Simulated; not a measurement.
# SrCl2 (Fm-3m): V_Sr, q = 0, part 2 of 2

One charge state (0) of a vacancy in SrCl2 (Fm-3m), run in a cell of 54 host atoms with 1 Sr taken out.

Plane-wave PAW DFT, PBEsol; relaxation and single points of a defect supercell.

So far: Starting point; Relaxation, PBEsol.

## Step 3: Single point

Level of this step: plane-wave PAW DFT, PBEsol; single point of a neutral defect supercell on the structure relaxed with PBEsol.

Defect states can disperse in a cell of this size, so the energy is taken again at a 2×2×2 shifted mesh, on the relaxed structure. This run also reports how far each state near the gap is spread, and the spin density at the nuclei.

The sampling is now a 2×2×2 shifted mesh.

Input file q0_M2.point/input.yaml:

```yaml
crystal:
  checkpoint: "../q0_M2.relax_smeared.run"
  host: checkpoint
basis:
  ecutwfc: 420
  xc_grid: 2
hamiltonian:
  xc: pbesol
kpoints:
  mp_grid: { grid: [2, 2, 2], shift: [0.5, 0.5, 0.5] }
magnetization:
  spin_polarized: true
  initial_magnetization: 2
  spin_locking: { lock_magnetization: hard }
scf:
  occupations: { method: fermi_dirac, width: 0.01 }
  max_iter: 100
output:
  forces: true
  eigenvalues: true
  charged_corrections:
    epsilon: 3.02
    static_epsilon: 7.8
    defect_position: [0.5, 0.333333, 0.666667]
  eigenstates: { localisation: true }
  populations: true
  efg: {}
  band_densities: [{ bands: [v1, v1] }, { bands: [c1, c1] }]
  write_density: true
  write_potential: true
  volumetric_format: npy
checkpoint:
  read: "../q0_M2.relax_smeared.run"
  write: "../q0_M2.point.run"
  compress: false
  write_wavefunctions: false
  write_every: 100000
```

On the command line:

```
> dft run input.yaml --threads 4 --pin off --max-ram 14131MiB --backend cpu --events-out ev --progress --plain --runs-dir out
```

Numbers of over 12 decimals in the logs are rounded to 6 here.

What it wrote:

```text
[...]
crystal.checkpoint: the structure is that of <dir>, a `relax` run, at its step 4: its result, under pbesol at a charge of 0 e; 53 atoms read, 0 with a starting moment; crystal.structure_sha256 for this input is
Sr: output.efg is read without spin–orbit coupling, which moves field gradients at and beside such atoms by some per cent and up to a factor of two; PAW files take it under magnetization.noncollinear and magnetization.spin_orbit
[...]
Crystal: 53 atoms, lattice volume = 1483.219 Å³
Basis set: ecut = 420 eV, 29085 PW (Γ), exchange–correlation on 144×200×200 points (8 copies of the dense FFT grid, shifted against one another)
Bands: 265, of which v1, the nominal top of the filled ones, is band 211 counted from 1 (210 counted from 0)
Symmetry: 1 space group operations
[...]
k-points: 4 of 8 (time reversal used)
[...]
Stability of the state it starts from, as read at its close in the collinear treatment: not read negative (Ritz values of 1 − χ₀K, real part plus size of imaginary part, from 0.99 to 1.1, by its mixing steps under no symmetry); [...]
Starting moments: Σ|m| = 2 μB on 53 of 53 sites; this step starts from the density that it was given
[...]
iter 1 solved again at ethr=1.45e-5 eV; its pass at ethr=3.10e-3 eV (dr2=6.12e-2 eV) is discarded
SCF iter   1: F=—  HF=-97682.336549 eV  |F-HF|=—  |Δ(HF+E_count)|=         —  Δρ=1.31e-3 (↑1.24e-5 ↓1.31e-3)  dr2=6.10e-2  dr2_m=5.85e-3  M=2.000 μB ∫|m|=2.078 μB  β_m=0.30  ethr=1.45e-5  ⟨swp⟩=5.9  Hψ=18947  notcnv=0
[...]
spin=Collinear: Kerker preconditioning applied to the charge; magnetization (m = ρ↑ − ρ↓) channel mixes plain (no charge-response kernel on spin).
SCF iter   2: F=—  HF=-97682.333451 eV  |F-HF|=—  |Δ(HF+E_count)|=   3.10e-3  Δρ=3.30e-4 (↑8.37e-5 ↓3.30e-4)  dr2=4.81e-3  dr2_m=3.92e-4  M=2.000 μB ∫|m|=2.077 μB  β_m=0.33  ethr=1.44e-5  ⟨swp⟩=1.0  Hψ=2120  notcnv=0
[...]
SCF iter  17: F=-97682.333143 eV  HF=-97682.333143 eV  |F-HF|=4.66e-10  |Δ(HF+E_count)|=  4.51e-10  Δρ=1.46e-7 (↑1.01e-7 ↓1.46e-7)  dr2=3.13e-9  dr2_m=6.10e-11  M=2.000 μB ∫|m|=2.077 μB  ethr=1.05e-11  ⟨swp⟩=7.4  Hψ=11533  notcnv=0
SCF 1 converged in 17 iterations: F = -97682.333143 eV  dr2 = 3.13e-9
[...]
SCF converged after 17 iterations
[...]
Magnetization: 2.0000 μB (212.0000 up, 210.0000 down)
Absolute magnetization: 2.0767 μB (∫|ρ↑−ρ↓|, with the PAW one-centre terms)
[...]
Per-site moments (μB) at R_I (Å): [(0.00103175, 1.228114), (0.00827281, 1.229723), (0.031654, 1.230437), [... 50 left out ...]
Free energy (F): -97682.333143 eV
[...]
Internal energy: -97682.319655 eV  (E = F + TS)
E sigma→0 (E₀):  -97682.326399 eV
Entropy (-TS):   -0.013488 eV (-0.254 meV/atom)
Fermi energy:    2.940012 (↑ 5.727582, ↓ 2.932345) eV
[...]
--- Forces (eV/Å), atoms counted from 1 ---
  atom   1  Sr    -0.00118791     0.00133077    -0.00383463
  atom   2  Cl     0.00485365     0.00423418     0.00386385
  [... 2 atoms left out ...]
  atom   5  Cl     0.00377997     0.00106949     0.00721031
  [... 2 atoms left out ...]
  atom   8  Cl     0.00801983     0.00180036     0.00905983
  [... 1 atom left out ...]
  atom  10  Sr    -0.00871841     0.02082394     0.00268890
  [... 3 atoms left out ...]
  atom  14  Cl     0.01242320     0.00380817    -0.00619470
  [... 3 atoms left out ...]
  atom  18  Cl    -0.00676775    -0.00929937    -0.00389733
  [... 9 atoms left out ...]
  atom  28  Sr     0.00045061    -0.01402544     0.00947835
  [... 3 atoms left out ...]
  atom  32  Cl     0.00682389     0.00928117     0.00520905
  [... 3 atoms left out ...]
  atom  36  Cl    -0.00779807    -0.00567241     0.00407540
  [... 5 atoms left out ...]
  atom  42  Cl    -0.01148253    -0.00107123    -0.00620020
  [... 1 atom left out ...]
  atom  44  Cl    -0.00526040    -0.00086384    -0.00381474
  [... 9 atoms left out ...]
  max |Σ_I F_I| component: 1.47e-6 eV/Å
--- PAW observables at the nuclei: V_zz in 10²¹ V/m², potentials from the cell's mean, atoms counted from 1 ---
  [... 8 lines on atoms farther from the defect left out ...]
  atom   5  Cl V_zz =    +4.149898   η = 0.0125   by run symmetry: allowed
            electrostatic potential = -1774.637969 V   contact ρ = 24017.860669 e/Å³   contact ρ_s (e/Å³): all electrons +0.085015, valence +0.142646
  [... 4 lines on atoms farther from the defect left out ...]
  atom   8  Cl V_zz =    +4.314275   η = 0.0339   by run symmetry: allowed
[...]
atom  10  Sr V_zz =    +0.881700   η = 0.4868   by run symmetry: allowed
[...]
atom  14  Cl V_zz =    +4.209904   η = 0.0278   by run symmetry: allowed
[...]
atom  18  Cl V_zz =    +4.209398   η = 0.0084   by run symmetry: allowed
[...]
atom  28  Sr V_zz =    +0.714174   η = 0.3352   by run symmetry: allowed
[...]
atom  32  Cl V_zz =    +4.287161   η = 0.0173   by run symmetry: allowed
[...]
atom  36  Cl V_zz =    +4.124133   η = 0.0371   by run symmetry: allowed
[...]
atom  42  Cl V_zz =    +4.363717   η = 0.0373   by run symmetry: allowed
[...]
atom  44  Cl V_zz =    +4.272939   η = 0.0225   by run symmetry: allowed
[...]
--- Band table (eV; the first three rows and the last of 8) ---
[...]
[... further k-points left out ...]
--- Löwdin populations: 53 sites ---
  site symbol       q [e]    m [muB]
     0     Sr      8.3618    -0.0007
     1     Cl      7.7111     0.0089
  [... 2 atoms left out ...]
     4     Cl      7.6004     0.1618
  [... 2 atoms left out ...]
     7     Cl      7.5946     0.1687
  [... 1 atom left out ...]
     9     Sr      8.3600    -0.0009
  [... 3 atoms left out ...]
    13     Cl      7.5956     0.1674
  [... 3 atoms left out ...]
    17     Cl      7.5997     0.1627
  [... 9 atoms left out ...]
    27     Sr      8.3598    -0.0009
  [... 3 atoms left out ...]
    31     Cl      7.5983     0.1646
  [... 3 atoms left out ...]
    35     Cl      7.5973     0.1649
  [... 5 atoms left out ...]
    41     Cl      7.5936     0.1699
  [... 1 atom left out ...]
    43     Cl      7.5982     0.1651
  [... 9 atoms left out ...]
  spilling = 0.008461 (of n_electrons = 422.000000)
--- Band densities, each state counted as filled ---
  window                                       electrons  max residual (eV)  cut levels
  bands: [v1, v1]                    1.000000 + 1.000000             4.9e-8           0
  bands: [c1, c1]                    1.000000 + 1.000000             5.2e-5           0
```

Elapsed: 6.7 min, on 4 threads of Arm Neoverse V2, shared host; peak memory 7.2 GiB; 26 min of CPU time.

In the SCF lines HF is the Harris–Foulkes energy and dr2 the Hartree energy of the density residual, in eV; the loop may stop once dr2 is under the threshold and the program's other checks hold. Hψ counts applications of the Hamiltonian.

Under PBEsol at a 2×2×2 shifted mesh the largest force component on this structure is 0.03 eV/Å.

States next to the filling edge at the first k-point, on the run's own zero (eigenstates.tsv). The participation number counts the atoms that a state is spread over, of 53; bands count from 0.

```csv
spin,band,energy (eV),occupation,participation,largest share on,share
down,204,2.735,1.00,16.2,Cl8,0.11
down,205,2.748,1.00,21.9,Cl14,0.09
down,206,2.812,1.00,18.9,Cl44,0.10
down,207,2.872,1.00,29.1,Cl8,0.06
down,208,2.888,0.99,9.1,Cl32,0.16
down,209,2.937,0.39,17.1,Cl32,0.09
down,210,2.953,0.11,15.2,Cl8,0.12
down,211,3.077,0.00,17.6,Cl32,0.09
down,212,8.576,0.00,51.9,Cl21,0.02
down,213,8.750,0.00,42.2,Sr4,0.05
down,214,8.759,0.00,36.1,Sr22,0.06
up,206,2.708,1.00,10.8,Cl18,0.17
up,207,2.746,1.00,22.6,Cl44,0.10
up,208,2.783,1.00,26.1,Cl32,0.08
up,209,2.792,1.00,18.7,Cl36,0.09
up,210,2.856,1.00,36.3,Cl42,0.04
up,211,2.909,1.00,27.8,Cl18,0.06
up,212,8.567,0.00,51.9,Cl21,0.02
up,213,8.746,0.00,42.7,Sr4,0.05
up,214,8.752,0.00,35.8,Sr22,0.06
up,215,8.755,0.00,36.7,Sr19,0.06
up,216,8.857,0.00,42.0,Sr1,0.04
```

Löwdin populations of the atoms near the centre, and their excess over far atoms of the same element, which can also hold differences between inequivalent host sites (the log counts sites from 0):

| atom | distance from the centre (Å) | electrons | excess |
| --- | --- | --- | --- |
| Cl8 | 3.07 | 7.595 | -0.106 |
| Cl18 | 3.07 | 7.600 | -0.101 |
| Cl36 | 3.07 | 7.597 | -0.104 |
| Cl42 | 3.07 | 7.594 | -0.107 |
| Cl32 | 3.07 | 7.598 | -0.103 |
| Cl14 | 3.08 | 7.596 | -0.105 |
| Cl5 | 3.08 | 7.600 | -0.101 |
| Cl44 | 3.09 | 7.598 | -0.103 |

The largest moments in the atoms' spheres: Cl42 0.15, Cl8 0.15, Cl14 0.15, Cl36 0.15, Cl44 0.15, Cl32 0.15 μB.

Contact couplings A = (2/3) μ0 ge μB gN μN ρs / (2S h), for each element's most abundant magnetic isotope:

```csv
atom,isotope,distance from the centre (Å),contact spin density (e/Å³),A (MHz)
Cl42,35Cl,3.07,0.0946,3.1
Cl8,35Cl,3.07,0.0932,3.0
Cl14,35Cl,3.08,0.0927,3.0
Cl36,35Cl,3.07,0.0913,3.0
Cl32,35Cl,3.07,0.0881,2.9
Cl18,35Cl,3.07,0.0870,2.8
Cl44,35Cl,3.09,0.0862,2.8
Cl5,35Cl,3.08,0.0850,2.8
Sr16,87Sr,4.88,-0.0644,0.9
Cl9,35Cl,5.73,0.0264,0.9
```

Spin density in the bc plane at fractional x = 0.500, through the centre, with atoms of Sr within 0.45 Å of it.

Ten even steps from '0' (-0.04 × 1e-2 e/Å³) to '9' (1.12 × 1e-2 e/Å³), each cell a mean:
```
00000000000000000000000000000000000000000
00000000000000000000011000000000001121000
00000001354100000000012210000000000133100
00000000368510000000000110000000000012100
00002320012210024420000000000000000000000
00003874100000015994000000000000000000000
00000343200000001354100000000000000000000
00000000000000000000000000000000000000000
00000001110000000001110000000000000000000
00000002575200000002575100000000000000000
00000000389520001001377300000000000000000
00000000012310024420012100000000000000000
00011100000000015873000000000022200000000
00011210000000000222000000000013310000000
00000000000000000000000000000001110000000
00000000000000000000000000000000000000000
00000000000000000000000000000000000000000
00000000000000000000112100000000000000000
00000000000000000000013321000000000111000
00000000000000000000001111000000000001000
00122100000000000000000000000001100000000
00023320000000000000000000000001110000000
00001110000000000000000000000000000000000
00000000000000000000000000000000000000000
```
Columns run along b (14.7 Å), rows up along c (14.7 Å). Atoms in or near the plane, at fractional coordinates: Sr at (0.00, 0.00), Sr at (0.00, 0.33), Sr at (0.00, 0.66), Sr at (0.34, 0.00), Sr at (0.33, 0.33), Sr at (0.67, 0.00), Sr at (0.66, 0.34), Sr at (0.67, 0.67).

Electrostatic potential energy in the bc plane at fractional x = 0.500, through the centre, with atoms of Sr within 0.45 Å of it. With pseudopotentials it is smooth inside the atoms' cores, unlike the true potential.

Ten even steps from '0' (-100 eV) to '9' (11 eV), each cell a mean:
```
00489999999851016899999998410379999999973
76789999999998767899999999887789999999998
99999999999999999999999999999999999999999
99999999999999999999999999999999999999999
99999999999999999999999999999999999999999
99999999999999999999999998999999999999999
68999999999999999999999986457999999999865
02799999999999999999999984001689999999730
00489999999999999999999998410379999999973
76789999999999999999999999887789999999998
99999999999999999999999999999999999999999
99999999999999999999999999999999999999999
99999999999999999999999999999999999999999
99999999999889999999999998999999999999989
68999999998645789999999986457999999998754
02799999998610048999999984001689999999730
00489999999862026899999998410379999999873
77789999999998778899999999887789999999998
99999999999999999999999999999999999999999
99999999999999999999999999999999999999999
99999999999999999999999999999999999999999
99999999999999999999999999999999999999999
68999999998755789999999986567999999998865
02799999998610048999999984001689999999730
```
Columns run along b (14.7 Å; values clipped at the 3rd and 97th percentile), rows up along c (14.7 Å). Atoms in or near the plane, at fractional coordinates: Sr at (0.00, 0.00), Sr at (0.00, 0.33), Sr at (0.00, 0.66), Sr at (0.34, 0.00), Sr at (0.33, 0.33), Sr at (0.67, 0.00), Sr at (0.66, 0.34), Sr at (0.67, 0.67).

Valence density in the bc plane at fractional x = 0.500, through the centre, with atoms of Sr within 0.45 Å of it. It is the smooth field of the valence electrons, not physical close to the nuclei.

Ten even steps from '0' (0.0 e/Å³) to '9' (2.6 e/Å³), each cell a mean:
```
89720000000158995100000002789830000000038
34310001110002342100011100123320000110001
00000000111000000000011110000000000111100
00000000000000000000000110000000000011100
00011100000000000111000000000011100000000
00011100000000000111100000000001110000000
41000000000000000000000025652000000000256
88300000000000000000000027988510000000389
89720000000000000000000002689830000000037
34310000100000000000001100123310000110001
00000001111000000000001110000000000111100
00000000011000000000000110000000000011100
00011100000000000110000000000011100000000
00011110000010000111000001000001110000000
42000000001466310001000025752000000000356
88300000001598872000000027988510000000389
89620000000158994100000002689830000000037
34310001110001332000011100023310000110001
00000001111000000000011110000000000121100
00000000011000000000000110000000000011100
00011100000000001111000000000011100000000
00011110000000000111100000000001110000000
41000000001355310000000025652000000000256
88300000001598872000000027988510000000389
```
Columns run along b (14.7 Å), rows up along c (14.7 Å). Atoms in or near the plane, at fractional coordinates: Sr at (0.00, 0.00), Sr at (0.00, 0.33), Sr at (0.00, 0.66), Sr at (0.34, 0.00), Sr at (0.33, 0.33), Sr at (0.67, 0.00), Sr at (0.66, 0.34), Sr at (0.67, 0.67).

From the caveats of place-levels on the PBEsol run of this state at a 2×2×2 shifted mesh, each cut to its opening words:

- charge 0 (2 μB): its moments are held at its close (magnetization.spin_locking), by a field of 0.008 eV a Bohr magneton, and its energy and levels are of the state that this [...]

## Step 4: Summary of results

```yaml
charge: 0
total_moment: 2.00 μB, locked in the input
energy_over_the_lowest_state_of_this_charge_uncorrected: 0.03 eV
energy_gained_in_the_first_finished_relaxation_of_this_state_as_set_up: 0.38 eV, from the randomly displaced start
largest_displacement_from_the_ideal_sites: 0.10 Å
atoms_nearest_to_the_centre: Cl 3.07, Cl 3.07, Cl 3.07, Cl 3.07, Cl 3.07, Cl 3.08, Cl 3.08, Cl 3.09 Å
states_at_the_filling_edge: filled in part
largest_moment_in_an_atom_s_sphere: 0.15 μB on Cl42; 7 others come within a tenth of that
```

At charge 0 the cell relaxes by 0.38 eV from its start (a figure that depends in part on that start) in its first finished relaxation; after the last one (PBEsol) atoms stand up to 0.10 Å from the ideal sites. place-levels (PBEsol) holds charge 0 at 0 μB (lowest) and 2 μB (0.03 eV over the lowest), and puts (+1/0) at 0.00 eV (with band filling) and (0/−1) at 0.23 eV above the valence top, with a gap of 5.25 eV. Another run of this charge, with another spin or start, lies 0.03 eV lower under PBEsol at a 2×2×2 shifted mesh, a margin that sampling or further relaxation can turn. The energy fell by 0.383 eV from the randomly displaced start; against the sites as typed, Cl5 ends farthest off, by 0.10 Å, once the mean shift is taken out. Under PBEsol at a 2×2×2 shifted mesh, some levels at the filling edge are filled in part, under a smearing of 0.01 eV. Under PBEsol the spin or a carrier reads as spread out; as far as it is, those hyperfine couplings shrink as the cell grows and aren't those of a centre alone. Fixed occupations did not converge here, and a width of 0.01 eV did. Limits: PBEsol makes the gap too small and tends to spread out bound carriers.

[Logs are printed without paths, hosts, clocks, repeated set-up lines and the standing remarks that a program may print on its own settings, such as how far it seeks lower states.]

[Hosts, paths, dates, database ids (printed as entryN), source tags and the programs' standing remarks are cut or masked in the printed files.]

[A defect's name tells the site on which it was built; relaxed atoms can leave that site.]

[For some hosts the program warned that the k-mesh of the response run may be too coarse for force constants and the static dielectric constant; such warnings are not shown here.]
